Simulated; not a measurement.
# CsCu2I3 (Cmcm): a sound gap and some common mistakes, part 2 of 2

Aim: a reference run on CsCu2I3 (Cmcm), then inputs with one mistake each.

DFT, r2SCAN, plane waves, PAW.

So far. Step 2 (The sound run: r2SCAN bands): The gap is direct, at Γ.

## 5. Faulty input 3

File input.yaml:

```yaml
crystal:
  lattice:
    - [5.27395, -6.58625, 0.0]
    - [5.27395, 6.58625, 0.0]
    - [0.0, 0.0, 6.09718]
  atoms:
    - { symbol: Cs, position: [0.3278, 0.6722, 0.25] }
    - { symbol: Cs, position: [0.6722, 0.3278, 0.75] }
    - { symbol: Cu, position: [0.851, 0.851, 0.0] }
    - { symbol: Cu, position: [0.149, 0.149, 0.5] }
    - { symbol: Cu, position: [0.149, 0.149, 0.0] }
    - { symbol: Cu, position: [0.851, 0.851, 0.5] }
    - { symbol: I, position: [0.8796, 0.1204, 0.25] }
    - { symbol: I, position: [0.1204, 0.8796, 0.75] }
    - { symbol: I, position: [0.836, 0.598, 0.25] }
    - { symbol: I, position: [0.164, 0.402, 0.75] }
    - { symbol: I, position: [0.598, 0.836, 0.75] }
    - { symbol: I, position: [0.402, 0.164, 0.25] }
kpoints:
  mp_grid: { grid: [4, 4, 4] }
  band_path:
    path:
      - [0.0, 0.0, 0.0]
      - [-0.5, 0.5, 0.0]
      - [-0.41030077, 0.58969923, 0.0]
      - [0.41030077, 0.41030077, 0.0]
      - [0.0, 0.0, 0.5]
      - [0.41030077, 0.41030077, 0.5]
      - [-0.41030077, 0.58969923, 0.5]
      - [-0.5, 0.5, 0.5]
    npoints: 1
hamiltonian:
  xc: r2scan
scf:
  occupations: { method: fermi_dirac, width: 0.05 }
  n_extra_bands: 8
  max_iter: 60
output:
  eigenvalues: true
  forces: true
  stress: true
total_charge: 2
```

Run with:

```bash
$ dft run input.yaml --threads 24 --pin off --max-ram 82944MiB --backend cuda --events-out ev --progress --plain --runs-dir out --devices 1 --max-vram 78GiB
```

Numbers of over 12 decimals in the logs are rounded to 6 here.

What it wrote:

```text
[...]
GPUs: using 1 of 1 available (devices: 1).
[...]
Crystal: 12 atoms, lattice volume = 423.578 Å³
Basis set: ecut = 500 eV, 10765 PW (Γ), exchange–correlation on 256×256×180 points (64 copies of the dense FFT grid, shifted against one another)
Bands: 105, of which v1, the nominal top of the filled ones, is band 97 counted from 1 (96 counted from 0)
Symmetry: 8 space group operations
[...]
k-points: 21 of 64
[...]
SCF iter   1: F=—  HF=-83090.438099 eV  |F-HF|=—  |Δ(HF+E_count)|=         —  Δρ=8.35e-2  dr2=2.58e1  dr2_τ=3.63e-2  ethr=1.77e-3  ⟨swp⟩=6.8  Hψ=9224  notcnv=0  defer=15
[...]
SCF iter   6: F=—  HF=-83085.149165 eV  |F-HF|=—  |Δ(HF+E_count)|=   5.15e-3  Δρ=2.40e-3  dr2=3.09e-2  dr2_τ=1.36e-4  ethr=2.13e-5  ⟨swp⟩=2.0  Hψ=3884  notcnv=0  defer=53
[...]
SCF iter  11: F=—  HF=-83085.145104 eV  |F-HF|=—  |Δ(HF+E_count)|=   1.37e-3  Δρ=2.94e-5  dr2=4.44e-6  dr2_τ=8.29e-8  ethr=1.89e-8  ⟨swp⟩=2.0  Hψ=3676  notcnv=0  defer=53
[...]
SCF iter  13: F=-83085.145105 eV  HF=-83085.145105 eV  |F-HF|=3.07e-8  |Δ(HF+E_count)|=   8.82e-8  Δρ=4.01e-6  dr2=4.58e-8  dr2_τ=6.35e-10  ethr=5.15e-11  ⟨swp⟩=14.2  Hψ=11655  notcnv=0
SCF 1 converged in 13 iterations: F = -83085.145105 eV  dr2 = 4.58e-8
[...]
NSCF: frozen V_eff on 8 k-points
SCF converged after 13 iterations
Free energy (F): -83085.145105 eV
[...]
Internal energy: -83085.040215 eV  (E = F + TS)
E sigma→0 (E₀):  -83085.092660 eV
Entropy (-TS):   -0.104890 eV (-8.741 meV/atom)
Fermi energy:    5.289035 eV
[...]
--- Forces (eV/Å), atoms counted from 1 ---
  atom   1  Cs     0.00000000    -0.09651408     0.00000000
  atom   2  Cs    -0.00000000     0.09651408    -0.00000000
  atom   3  Cu    -0.05604341     0.00000000     0.00000000
  atom   4  Cu     0.05604341     0.00000000     0.00000000
  atom   5  Cu     0.05604341     0.00000000    -0.00000000
  atom   6  Cu    -0.05604341     0.00000000    -0.00000000
  atom   7  I     -0.00000000    -0.53269173     0.00000000
  atom   8  I      0.00000000     0.53269173    -0.00000000
  atom   9  I      0.41452852     0.26443437     0.00000000
  atom  10  I     -0.41452852    -0.26443437    -0.00000000
  atom  11  I      0.41452852    -0.26443437    -0.00000000
  atom  12  I     -0.41452852     0.26443437     0.00000000
  max |Σ_I F_I| component: 1.67e-16 eV/Å
--- Stress (GPa, compression-positive) ---
       -0.286454      -0.000000      -0.000000
       -0.000000      -0.305284       0.000000
       -0.000000       0.000000       0.249280
  P = ⅓ Tr σ = -0.1142 GPa (-1.142 kbar)
--- Band table (eV; the first three rows and the last of 21) ---
[...]
```

Wall time 2.5 s (1 × NVIDIA GB200 (shared by 2 runs) with 24 threads of Arm Neoverse V2, shared host); peak memory 1.5 GiB.

It printed:

- Fermi energy: 5.289 eV
- pressure: -0.1142 GPa
- gap: -0.3173 eV
- least direct gap: 0 eV

**Question.** What is the fault?

The run ended normally, though the input holds a fault or crude settings.

The fault: a charged cell. The added or removed charge fills or empties states, and the cell is no longer the neutral crystal; it is another system. The gap by band count reads -0.32 eV (the bands overlap) against 2.50 eV.

## 6. Faulty input 4

input.yaml, the sections that differ from step 5:

```yaml
kpoints:
  mp_grid: { grid: [1, 1, 1] }
scf:
  occupations: { method: fermi_dirac, width: 0.02 }
  n_extra_bands: 8
# crystal, hamiltonian, output: as in step 5
# total_charge: removed
```

What it wrote:

```text
[...]
GPUs: using 1 of 1 available (devices: 1).
[...]
device memory: the entry about to start is reckoned to put 2.9 GiB on a device that reports 165.7 GiB free (of which the cap on the GPU budget leaves the run 78.0 GiB)
GPU FFT provider: cuFFT
GPU libraries: cuBLAS 13.8.1, cuFFT 12.4.0, cuSOLVER 12.3.2
GPU matrix products: emulated (plane waves: as basis.precision tells), large ones in fixed point in workspaces of 1.00 GiB
Crystal: 12 atoms, lattice volume = 423.578 Å³
Basis set: ecut = 500 eV, 10765 PW (Γ), exchange–correlation on 256×256×180 points (64 copies of the dense FFT grid, shifted against one another)
Bands: 106, of which v1, the nominal top of the filled ones, is band 98 counted from 1 (97 counted from 0)
Symmetry: 8 space group operations
[...]
k-points: 1
[...]
GPU buffer pool allocated for 184320 grid points (all kernels)
GPU transforms: local potential and band sums: pruned to the plane-wave sphere, on 64×64×45
[...]
SCF iter   1: F=—  HF=-83072.445518 eV  |F-HF|=—  |Δ(HF+E_count)|=         —  Δρ=1.53e-2  dr2=5.85e-1  dr2_τ=9.28e-3  ethr=1.77e-3  ⟨swp⟩=7.0  Hψ=450  notcnv=0
[...]
SCF iter   9: F=-83072.415071 eV  HF=-83072.415071 eV  |F-HF|=1.12e-9  |Δ(HF+E_count)|=   1.87e-7  Δρ=2.19e-6  dr2=2.23e-8  dr2_τ=4.73e-10  ethr=5.10e-11  ⟨swp⟩=11.0  Hψ=536  notcnv=0
SCF 1 converged in 9 iterations: F = -83072.415071 eV  dr2 = 2.23e-8
[...]
SCF converged after 9 iterations
Free energy (F): -83072.415071 eV
[...]
Internal energy: -83072.415071 eV  (E = F + TS)
E sigma→0 (E₀):  -83072.415071 eV
Fermi energy:    7.507906 eV
[...]
--- Forces (eV/Å), atoms counted from 1 ---
  atom   1  Cs     0.00000000     0.05788738    -0.00000000
  atom   2  Cs    -0.00000000    -0.05788738     0.00000000
  atom   3  Cu     0.12446089    -0.00000000    -0.00000000
  atom   4  Cu    -0.12446089    -0.00000000    -0.00000000
  atom   5  Cu    -0.12446089    -0.00000000     0.00000000
  atom   6  Cu     0.12446089    -0.00000000     0.00000000
  atom   7  I      0.00000000    -0.76984143     0.00000000
  atom   8  I      0.00000000     0.76984143    -0.00000000
  atom   9  I      0.16997935     0.35896740     0.00000000
  atom  10  I     -0.16997935    -0.35896740    -0.00000000
  atom  11  I      0.16997935    -0.35896740     0.00000000
  atom  12  I     -0.16997935     0.35896740     0.00000000
  max |Σ_I F_I| component: 5.55e-17 eV/Å
--- Stress (GPa, compression-positive) ---
       -0.048681      -0.000000       0.000000
       -0.000000       1.692260      -0.000000
        0.000000      -0.000000       0.329738
  P = ⅓ Tr σ = 0.6578 GPa (6.578 kbar)
--- Band table (eV) ---
  k-point 0: bands = [... 94 lower, 5.5750, 6.0357, 6.0500, 6.2412, 8.7746, 9.5919, 9.6622, 9.6875, ... 4 higher]
```

It took 1 s on 1 × NVIDIA GB200 (shared by 2 runs) with 24 threads; peak memory 1.1 GiB; 2.7 s of CPU time.

It printed:

| Quantity | Value |
| --- | --- |
| Fermi energy | 7.508 eV |
| pressure | 0.6578 GPa |
| gap | 2.533 eV |
| least direct gap | 2.533 eV |

**Question.** What is the fault?

The run ended normally, though the input holds a fault or crude settings.

The fault: gap read at the zone centre alone. One k point gives a poor density, and only the levels at Γ. The gap by band count reads 2.53 eV against 2.50 eV.

## 7. What came out

| Quantity | Value |
| --- | --- |
| sound run | gap 2.50 eV |
| lattice typed in bohr | converged, gap 0.43 eV |
| a key or word of another program | refused |
| a charged cell | converged, gap -0.32 eV |
| gap read at the zone centre alone | converged, gap 2.53 eV |

What this shows: 3 of the 4 faulty inputs ran to the end and printed a gap: a normal exit is no proof of a sound input, and warnings, forces and pressure in the log are worth a look.

[Paths, hosts, dates, memory and timing lines, banners, echoed tables and standing remarks are left out of the program output.]

[Logs are printed without paths, hosts, clocks, repeated set-up lines and the standing remarks that a program may print on its own settings, such as how far it seeks lower states.]

[Runs of the session that timed out or met a known fault of the program may be left out.]

[Cells called generated may have been cut or substituted from an entry of the Crystallography Open Database or the Materials Project.]

[Hosts, paths, dates, database ids (printed as entryN), source tags and the programs' standing remarks are cut or masked in the printed files.]
